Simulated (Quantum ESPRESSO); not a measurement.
# The (211) face of bcc Li (12-atom slab): surface electronic structure, part 4 of 7

Aim: the bands that angle-resolved photoemission would see on the (211) face of bcc Li (12-atom slab), and the vacuum level.

Quantum ESPRESSO 7.5; DFT, PBEsol, plane waves, ultrasoft GBRV pseudopotentials, scalar-relativistic.

So far. Step 2 (The crystal that the slab is cut from: self-consistent …): The run ends at a pressure of -0.81 GPa. Step 4 (Projected DOS and spectra): At the Fermi level the DOS is 0.50 states/eV a cell, and on the broadened curves Li 2p holds 90 % of the total there.

**5. Relaxing the atoms**

System of this step: Li. The cell holds 12 atoms: 12 Li. Cell: a = 5.820 Å, b = 7.847 Å, c = 28.759 Å, α = 90.0°, β = 90.0°, γ = 160.7°. It derives from Li. How the cell was made: stoichiometric; both faces alike. Regions: L1, 1 atom (1 Li); L2, 1 atom (1 Li); L3, 1 atom (1 Li); mid, 2 atoms (2 Li); rest, 7 atoms (7 Li). Vacuum lies along c.

The cut or typed positions aren't at rest, and spectra shift with geometry, so the relaxation comes first. 4 atoms are held to stand for the bulk.

The input, relax.in:

```
&control
  calculation = 'relax'
  prefix = 'pes'
  outdir = './tmp'
  pseudo_dir = './pp'
  tprnfor = .true.
  nstep = 45
  forc_conv_thr = 0.00117
/
&system
  ibrav = 0
  nat = 12
  ntyp = 1
  ecutwfc = 40.0
  ecutrho = 200.0
  occupations = 'smearing'
  nbnd = 29
  smearing = 'fd'
  degauss = 0.00367
/
&electrons
  conv_thr = 7.2e-08
  mixing_beta = 0.3
  electron_maxstep = 120
  mixing_mode = 'local-TF'
/
&ions
/
ATOMIC_SPECIES
Li 6.9400 li_pbesol_v1.4.uspp.F.UPF
CELL_PARAMETERS angstrom
 5.819515688 0.000000000 0.000000000
 -7.406656331 2.591789816 0.000000000
 0.000000000 0.000000000 28.759322983
ATOMIC_POSITIONS crystal
Li 0.083333333 0.083333333 0.773986335
Li 0.750000000 0.250000000 0.724170637
Li 0.416666667 0.416666667 0.674354940
Li 0.083333333 0.583333333 0.624539243
Li 0.750000000 0.750000000 0.574723546 0 0 0
Li 0.416666667 0.916666667 0.524907849 0 0 0
Li 0.083333333 0.083333333 0.475092151 0 0 0
Li 0.750000000 0.250000000 0.425276454 0 0 0
Li 0.416666667 0.416666667 0.375460757
Li 0.083333333 0.583333333 0.325645060
Li 0.750000000 0.750000000 0.275829363
Li 0.416666667 0.916666667 0.226013665
K_POINTS automatic
16 16 1 0 0 0
```

Launch:

```console
$ OMP_NUM_THREADS=1 mpirun -n 4 pw.x -nk 4 -in relax.in > relax.out
```

The program printed:

```text
[banner, memory and clock lines left out]
Program PWSCF v.7.5 starts

          URL

     Message from routine setup:
     using ibrav=0 with symmetry is DISCOURAGED, use correct ibrav instead

     G-vector sticks info

     bravais-lattice index     =            0
     lattice parameter (alat)  =      10.9973  a.u.
     unit-cell volume          =    2927.2639 (a.u.)^3
     number of atoms/cell      =           12
     number of atomic types    =            1
     number of electrons       =        36.00
     number of Kohn-Sham states=           29
     kinetic-energy cutoff     =      40.0000  Ry
     charge density cutoff     =     200.0000  Ry
     scf convergence threshold =      7.2E-08
     mixing beta               =       0.3000
     number of iterations used =            8  local-TF  mixing
     energy convergence thresh.=      1.0E-04
     force convergence thresh. =      1.2E-03
     Exchange-correlation= SLA  PW   PSX  PSC
                           (   1   4  10   8   0   0   0)
     nstep                     =           45

     celldm(1)=  10.997291  celldm(2)=   0.000000  celldm(3)=   0.000000
     celldm(4)=   0.000000  celldm(5)=   0.000000  celldm(6)=   0.000000

     crystal axes: (cart. coord. in units of alat)
               a(1) = (   1.000000   0.000000   0.000000 )
               a(2) = (  -1.272727   0.445362   0.000000 )
               a(3) = (   0.000000   0.000000   4.941876 )

     reciprocal axes: (cart. coord. in units 2 pi/alat)
               b(1) = (  1.000000  2.857738 -0.000000 )
               b(2) = (  0.000000  2.245366  0.000000 )
               b(3) = (  0.000000 -0.000000  0.202352 )

     PseudoPot. # 1 for Li read from file:
     ./pp/li_pbesol_v1.4.uspp.F.UPF
     Pseudo is Ultrasoft, Zval =  3.0
     Generated by new atomic code, or converted to UPF format
     Using radial grid of  751 points,  5 beta functions with:
                l(1) =   0
                l(2) =   0
                l(3) =   0
                l(4) =   1
                l(5) =   1
     Q(r) pseudized with 10 coefficients,  rinner =    1.150   1.150   1.150

     atomic species   valence    mass     pseudopotential
     Li                3.00     6.94000     Li( 1.00)

      2 Sym. Ops., with inversion, found ( 1 have fractional translation)

   Cartesian axes

     site n.     atom                  positions (alat units)
         1        Li     tau(   1) = (  -0.0227273   0.0371135   3.8249442  )
         2        Li     tau(   2) = (   0.4318182   0.1113404   3.5787613  )
         3        Li     tau(   3) = (  -0.1136364   0.1855674   3.3325783  )
[...]
11        Li     tau(  11) = (  -0.2045455   0.3340213   1.3631144  )
        12        Li     tau(  12) = (  -0.7500000   0.4082483   1.1169314  )

[...]
Energy error            =      8.6E-05 Ry
     Gradient error          =      4.4E-03 Ry/Bohr

     number of scf cycles    =   3
     number of bfgs steps    =   2

     energy             old  =    -172.3612579824 Ry
     energy             new  =    -172.3613441172 Ry

     CASE: energy            _new < energy            _old

     new trust radius        =       0.0081928111 bohr
     new conv_thr            =       0.0000000007 Ry

ATOMIC_POSITIONS (crystal)
[...]
XML data file
     NEW-OLD atomic charge density approx. for the potential

[...]
per-process dynamical memory:   348.7 Mb

     Self-consistent Calculation

[...]
End of self-consistent calculation

     Number of k-points >= 100: set verbosity='high' to print the bands.

     the Fermi energy is    -0.6572 ev

!    total energy              =    -172.36146922 Ry
[...]
smearing contrib. (-TS)   =      -0.00385689 Ry
     internal energy E=F+TS    =    -172.35761233 Ry

     The total energy is F=E-TS. E is the sum of the following terms:
     one-electron contribution =    -563.75435110 Ry
     hartree contribution      =     264.97538963 Ry
     xc contribution           =     -39.09844286 Ry
     ewald contribution        =     165.51979200 Ry

     convergence has been achieved in   9 iterations

     Forces acting on atoms (cartesian axes, Ry/au):

[...]
atom   11 type  1   force =    -0.00104422    0.00170630    0.00128019
     atom   12 type  1   force =     0.00098209   -0.00160751    0.00430928

     Total force =     0.008354     Total SCF correction =     0.000016
     Energy error            =      1.3E-04 Ry
     Gradient error          =      4.3E-03 Ry/Bohr

     number of scf cycles    =   4
     number of bfgs steps    =   3

     energy             old  =    -172.3613441172 Ry
     energy             new  =    -172.3614692219 Ry

     CASE: energy            _new < energy            _old

     new trust radius        =       0.0122892166 bohr
     new conv_thr            =       0.0000000009 Ry

ATOMIC_POSITIONS (crystal)
[...]
Li               0.0833333330        0.0833333330        0.4750921510    0   0   0
Li               0.7500000000        0.2500000000        0.4252764540    0   0   0
[...]
Li               0.7522486787        0.7522484412        0.2759823496
Li               0.4145312398        0.9145328079        0.2265358589

     XML data file
     NEW-OLD atomic charge density approx. for the potential

[...]
per-process dynamical memory:   348.7 Mb

     Self-consistent Calculation

[...]
negative rho (up, down):  3.932E-07 0.000E+00

     total energy              =    -172.36165584 Ry
     estimated scf accuracy    <       0.00012685 Ry

     iteration #  2     ecut=    40.00 Ry     beta= 0.30
     Davidson diagonalization with overlap
     ethr =  3.52E-07,  avg # of iterations =  1.0

     negative rho (up, down):  1.190E-08 0.000E+00

     total energy              =    -172.36164150 Ry
     estimated scf accuracy    <       0.00007362 Ry

     iteration #  3     ecut=    40.00 Ry     beta= 0.30
     Davidson diagonalization with overlap
     ethr =  2.04E-07,  avg # of iterations =  1.3
```

The job ended after 26 min (4 MPI ranks of Intel Xeon Platinum 8488C (Sapphire Rapids), shared host).

The run was cut off at its time limit.

**6. Self-consistent run**

The self-consistent run comes first.

The input, scf.in:

```
&control
  calculation = 'scf'
  prefix = 'pes'
  outdir = './tmp'
  pseudo_dir = './pp'
  tprnfor = .true.
/
&system
  ibrav = 0
  nat = 12
  ntyp = 1
  ecutwfc = 40.0
  ecutrho = 200.0
  occupations = 'smearing'
  nbnd = 34
  smearing = 'fd'
  degauss = 0.00367
/
&electrons
  conv_thr = 7.2e-08
  mixing_beta = 0.3
  electron_maxstep = 120
  mixing_mode = 'local-TF'
/
ATOMIC_SPECIES
Li 6.9400 li_pbesol_v1.4.uspp.F.UPF
CELL_PARAMETERS angstrom
 5.819515750 0.000000000 0.000000000
 -7.406654820 2.591791170 0.000000000
 0.000000000 0.000000000 28.759325220
ATOMIC_POSITIONS crystal
Li 0.084616730 0.084615770 0.773671620
Li 0.748651180 0.248651280 0.724078530
Li 0.416715670 0.416716680 0.674563920
Li 0.083369320 0.583368270 0.624502540
Li 0.750000000 0.750000000 0.574723550
Li 0.416666670 0.916666670 0.524907850
Li 0.083333330 0.083333330 0.475092150
Li 0.750000000 0.250000000 0.425276450
Li 0.416630680 0.416631730 0.375497460
Li 0.083284330 0.583283320 0.325436080
Li 0.751348820 0.751348720 0.275921470
Li 0.415383270 0.915384230 0.226328380
K_POINTS automatic
20 20 1 0 0 0
```

Launch:

```console
$ OMP_NUM_THREADS=1 mpirun -n 4 pw.x -nk 4 -in scf.in > scf.out
```

The program printed:

```text
[banner, memory and clock lines left out]
Program PWSCF v.7.5 starts

          URL

     Message from routine setup:
     using ibrav=0 with symmetry is DISCOURAGED, use correct ibrav instead

     G-vector sticks info

     bravais-lattice index     =            0
     lattice parameter (alat)  =      10.9973  a.u.
     unit-cell volume          =    2927.2657 (a.u.)^3
     number of atoms/cell      =           12
     number of atomic types    =            1
     number of electrons       =        36.00
     number of Kohn-Sham states=           34
     kinetic-energy cutoff     =      40.0000  Ry
     charge density cutoff     =     200.0000  Ry
     scf convergence threshold =      7.2E-08
     mixing beta               =       0.3000
     number of iterations used =            8  local-TF  mixing
     Exchange-correlation= SLA  PW   PSX  PSC
                           (   1   4  10   8   0   0   0)

     celldm(1)=  10.997291  celldm(2)=   0.000000  celldm(3)=   0.000000
     celldm(4)=   0.000000  celldm(5)=   0.000000  celldm(6)=   0.000000

     crystal axes: (cart. coord. in units of alat)
               a(1) = (   1.000000   0.000000   0.000000 )
               a(2) = (  -1.272727   0.445362   0.000000 )
               a(3) = (   0.000000   0.000000   4.941876 )

     reciprocal axes: (cart. coord. in units 2 pi/alat)
               b(1) = (  1.000000  2.857736 -0.000000 )
               b(2) = (  0.000000  2.245364  0.000000 )
               b(3) = (  0.000000 -0.000000  0.202352 )

     PseudoPot. # 1 for Li read from file:
     ./pp/li_pbesol_v1.4.uspp.F.UPF
     Pseudo is Ultrasoft, Zval =  3.0
     Generated by new atomic code, or converted to UPF format
     Using radial grid of  751 points,  5 beta functions with:
                l(1) =   0
                l(2) =   0
                l(3) =   0
                l(4) =   1
                l(5) =   1
     Q(r) pseudized with 10 coefficients,  rinner =    1.150   1.150   1.150

     atomic species   valence    mass     pseudopotential
     Li                3.00     6.94000     Li( 1.00)

      2 Sym. Ops., with inversion, found ( 1 have fractional translation)

   Cartesian axes

     site n.     atom                  positions (alat units)
         1        Li     tau(   1) = (  -0.0230760   0.0376846   3.8233892  )
         2        Li     tau(   2) = (   0.4321860   0.1107398   3.5783063  )
         3        Li     tau(   3) = (  -0.1136509   0.1855898   3.3336112  )
         4        Li     tau(   4) = (  -0.6590992   0.2598101   3.0862141  )
         5        Li     tau(   5) = (  -0.2045452   0.3340215   2.8402125  )
         6        Li     tau(   6) = (  -0.7499998   0.4082485   2.5940295  )
         7        Li     tau(   7) = (  -0.0227272   0.0371135   2.3478465  )
         8        Li     tau(   8) = (   0.4318183   0.1113405   2.1016635  )
         9        Li     tau(   9) = (  -0.1136278   0.1855519   1.8556619  )
        10        Li     tau(  10) = (  -0.6590761   0.2597722   1.6082648  )
        11        Li     tau(  11) = (  -0.2049130   0.3346222   1.3635697  )
        12        Li     tau(  12) = (  -0.7496510   0.4076774   1.1184868  )

     number of k points=   202  Fermi-Dirac smearing, width (Ry)=  0.0037

     Number of k-points >= 100: set verbosity='high' to print them.

     Dense  grid:   139687 G-vectors     FFT dimensions: (  50,  72, 250)

     Smooth grid:   100037 G-vectors     FFT dimensions: (  48,  60, 225)

     Initial potential from superposition of free atoms

     starting charge      30.5903, renormalised to      36.0000

     negative rho (up, down):  1.089E-04 0.000E+00
     Starting wfcs are   60 randomized atomic wfcs

     per-process dynamical memory:   495.5 Mb

     Self-consistent Calculation

     iteration #  1     ecut=    40.00 Ry     beta= 0.30
     Davidson diagonalization with overlap
     ethr =  1.00E-02,  avg # of iterations =  5.0

     negative rho (up, down):  2.529E-05 0.000E+00

     total energy              =    -173.23098054 Ry
     estimated scf accuracy    <       2.35715924 Ry

     iteration #  2     ecut=    40.00 Ry     beta= 0.30
     Davidson diagonalization with overlap
     ethr =  6.55E-03,  avg # of iterations =  1.0

     negative rho (up, down):  1.962E-06 0.000E+00

     total energy              =    -172.27216341 Ry
     estimated scf accuracy    <       1.51187064 Ry

     iteration #  3     ecut=    40.00 Ry     beta= 0.30
     Davidson diagonalization with overlap
     ethr =  4.20E-03,  avg # of iterations =  1.0

     negative rho (up, down):  4.069E-06 0.000E+00

     total energy              =    -172.33156198 Ry
     estimated scf accuracy    <       0.05904239 Ry

     iteration #  4     ecut=    40.00 Ry     beta= 0.30
     Davidson diagonalization with overlap
     ethr =  1.64E-04,  avg # of iterations =  6.8

     negative rho (up, down):  1.918E-04 0.000E+00

     total energy              =    -172.36036625 Ry
     estimated scf accuracy    <       0.01686434 Ry

     iteration #  5     ecut=    40.00 Ry     beta= 0.30
     Davidson diagonalization with overlap
     ethr =  4.68E-05,  avg # of iterations =  4.4

     negative rho (up, down):  2.404E-04 0.000E+00

     total energy              =    -172.36180171 Ry
     estimated scf accuracy    <       0.00129585 Ry

     iteration #  6     ecut=    40.00 Ry     beta= 0.30
     Davidson diagonalization with overlap
     c_bands:  1 eigenvalues not converged
     c_bands:  1 eigenvalues not converged
     c_bands:  1 eigenvalues not converged
     c_bands:  1 eigenvalues not converged
     ethr =  3.60E-06,  avg # of iterations = 11.5

     negative rho (up, down):  2.010E-04 0.000E+00

     total energy              =    -172.36150029 Ry
     estimated scf accuracy    <       0.00177494 Ry

     iteration #  7     ecut=    40.00 Ry     beta= 0.30
     Davidson diagonalization with overlap
     ethr =  3.60E-06,  avg # of iterations =  1.5

     negative rho (up, down):  1.293E-04 0.000E+00

     total energy              =    -172.36155688 Ry
     estimated scf accuracy    <       0.00007810 Ry

     iteration #  8     ecut=    40.00 Ry     beta= 0.30
     Davidson diagonalization with overlap
     ethr =  2.17E-07,  avg # of iterations =  2.1

     negative rho (up, down):  1.165E-05 0.000E+00

     total energy              =    -172.36156990 Ry
     estimated scf accuracy    <       0.00002002 Ry

     iteration #  9     ecut=    40.00 Ry     beta= 0.30
     Davidson diagonalization with overlap
     ethr =  5.56E-08,  avg # of iterations =  2.1

     negative rho (up, down):  4.574E-06 0.000E+00

     total energy              =    -172.36156706 Ry
     estimated scf accuracy    <       0.00000651 Ry

     iteration # 10     ecut=    40.00 Ry     beta= 0.30
     Davidson diagonalization with overlap
     ethr =  1.81E-08,  avg # of iterations =  2.0

     negative rho (up, down):  1.071E-06 0.000E+00

     total energy              =    -172.36156780 Ry
     estimated scf accuracy    <       0.00000034 Ry

     iteration # 11     ecut=    40.00 Ry     beta= 0.30
     Davidson diagonalization with overlap
     ethr =  9.40E-10,  avg # of iterations =  3.7

     negative rho (up, down):  8.094E-07 0.000E+00

     total energy              =    -172.36156797 Ry
     estimated scf accuracy    <       0.00000008 Ry

     iteration # 12     ecut=    40.00 Ry     beta= 0.30
     Davidson diagonalization with overlap
     ethr =  2.11E-10,  avg # of iterations =  2.1

     negative rho (up, down):  1.151E-06 0.000E+00

     End of self-consistent calculation

     Number of k-points >= 100: set verbosity='high' to print the bands.

     the Fermi energy is    -0.6588 ev

!    total energy              =    -172.36156792 Ry
     estimated scf accuracy    <       0.00000006 Ry
     smearing contrib. (-TS)   =      -0.00375831 Ry
     internal energy E=F+TS    =    -172.35780962 Ry

     The total energy is F=E-TS. E is the sum of the following terms:
     one-electron contribution =    -563.75377086 Ry
     hartree contribution      =     264.97497989 Ry
     xc contribution           =     -39.09871820 Ry
     ewald contribution        =     165.51969956 Ry

     convergence has been achieved in  12 iterations

     Forces acting on atoms (cartesian axes, Ry/au):

     atom    1 type  1   force =    -0.00098464    0.00161163   -0.00427942
     atom    2 type  1   force =     0.00105051   -0.00171656   -0.00123030
     atom    3 type  1   force =    -0.00004750    0.00007355    0.00270547
     atom    4 type  1   force =    -0.00003685    0.00006497   -0.00046511
     atom    5 type  1   force =     0.00001085   -0.00001747    0.00077119
     atom    6 type  1   force =    -0.00001037    0.00001183   -0.00060709
     atom    7 type  1   force =     0.00001037   -0.00001183    0.00060709
     atom    8 type  1   force =    -0.00001085    0.00001747   -0.00077119
     atom    9 type  1   force =     0.00003685   -0.00006497    0.00046511
     atom   10 type  1   force =     0.00004750   -0.00007355   -0.00270547
     atom   11 type  1   force =    -0.00105051    0.00171656    0.00123030
     atom   12 type  1   force =     0.00098464   -0.00161163    0.00427942

     Total force =     0.008480     Total SCF correction =     0.000055

     XML data file, charge density, pseudopotentials, collected wavefunctions

                                        0.00s GPU  (    2768 calls)
```

Wall time 15 min (4 MPI ranks).

Numbers from this step:

- free energy: -2345.0986 eV
- Fermi energy: -0.6588 eV

**7. Planar potential and vacuum level**

pp.x writes the bare plus Hartree potential and average.x takes its planar mean, whose flat part in the vacuum is the vacuum level.

The input, pp.in:

```
&inputpp
  prefix = 'pes'
  outdir = './tmp'
  filplot = 'v.dat'
  plot_num = 11
/
```

The input, average.in:

```
1
v.dat
1.0
400
3
3.779
```

Launch:

```console
$ OMP_NUM_THREADS=1 pp.x -in pp.in > pp.out
$ OMP_NUM_THREADS=1 average.x < average.in > average.out
```

The program printed:

```text
[banner, memory and clock lines left out]
Program POST-PROC v.7.5 starts

          URL

     ./tmp/pes.save/

     IMPORTANT: XC functional enforced from input :
     Exchange-correlation= PBESOL
                           (   1   4  10   8   0   0   0)
     Any further DFT definition will be discarded
     Please, verify this is what you really want

     G-vector sticks info

     negative rho (up, down):  1.151E-06 0.000E+00

     Calling punch_plot, plot_num =  11
     Writing data to file  v.dat
     Message from routine chdens:
     namelist plot not found or invalid, exiting
```

Elapsed: 3.5 s, on 1 MPI rank.

This step gave:

| Quantity | Value |
| --- | --- |
| work function, upper face | 2.991 eV |
| work function, lower face | 2.991 eV |

The planar mean, electrostatic potential oscillates, so the rows of the table below give means over windows of 1.44 Å about each position, cut where the curve ends. Its maxima inside the range that stand out by 2 % of the span (Å: eV): 7.3: 0.109, 8.6: 0.307, 10.1: 0.376, 11.5: 0.328, 12.9: 0.348, 14.4: 0.328, 15.8: 0.348, 17.3: 0.328, 18.7: 0.376, 20.1: 0.307, 21.5: 0.109. Its minima: 6.6: -0.746, 7.9: -0.498, 9.3: -0.448, 10.8: -0.437, 12.2: -0.452, 13.7: -0.451, 15.1: -0.451, 16.5: -0.452, 18.0: -0.437, 19.4: -0.448, 20.9: -0.498, 22.1: -0.746.

From the Fermi level. Planar mean, electrostatic potential against z; means over each step:

z (Å), planar mean, electrostatic potential (eV) and a bar from the least value:
```
     0.72       2.99 ##############################
     2.16       2.99 ##############################
     3.60       2.94 ##############################
     5.04       2.30 ########################
     6.48      -0.20 
     7.92      -0.20 
     9.36      -0.12 #
    10.80      -0.11 #
    12.24      -0.12 #
    13.68      -0.12 #
    15.12      -0.12 #
    16.56      -0.12 #
    18.00      -0.11 #
    19.44      -0.12 #
    20.88      -0.21 
    22.32      -0.17 
    23.76       2.35 ########################
    25.20       2.94 ##############################
    26.64       2.99 ##############################
    28.08       2.99 ##############################
```

[end of part 4 of 7]

[Logs are printed without paths, hosts, clocks, repeated set-up lines and the standing remarks that a program may print on its own settings, such as how far it seeks lower states.]

[Hosts, paths, dates, database ids (printed as entryN), source tags and the programs' standing remarks are cut or masked in the printed files.]

[Maps of the electrostatic potential energy from the unnamed code leave out the sawtooth potential of an applied field or a dipole correction, so their vacuum need not be flat; work functions include it.]
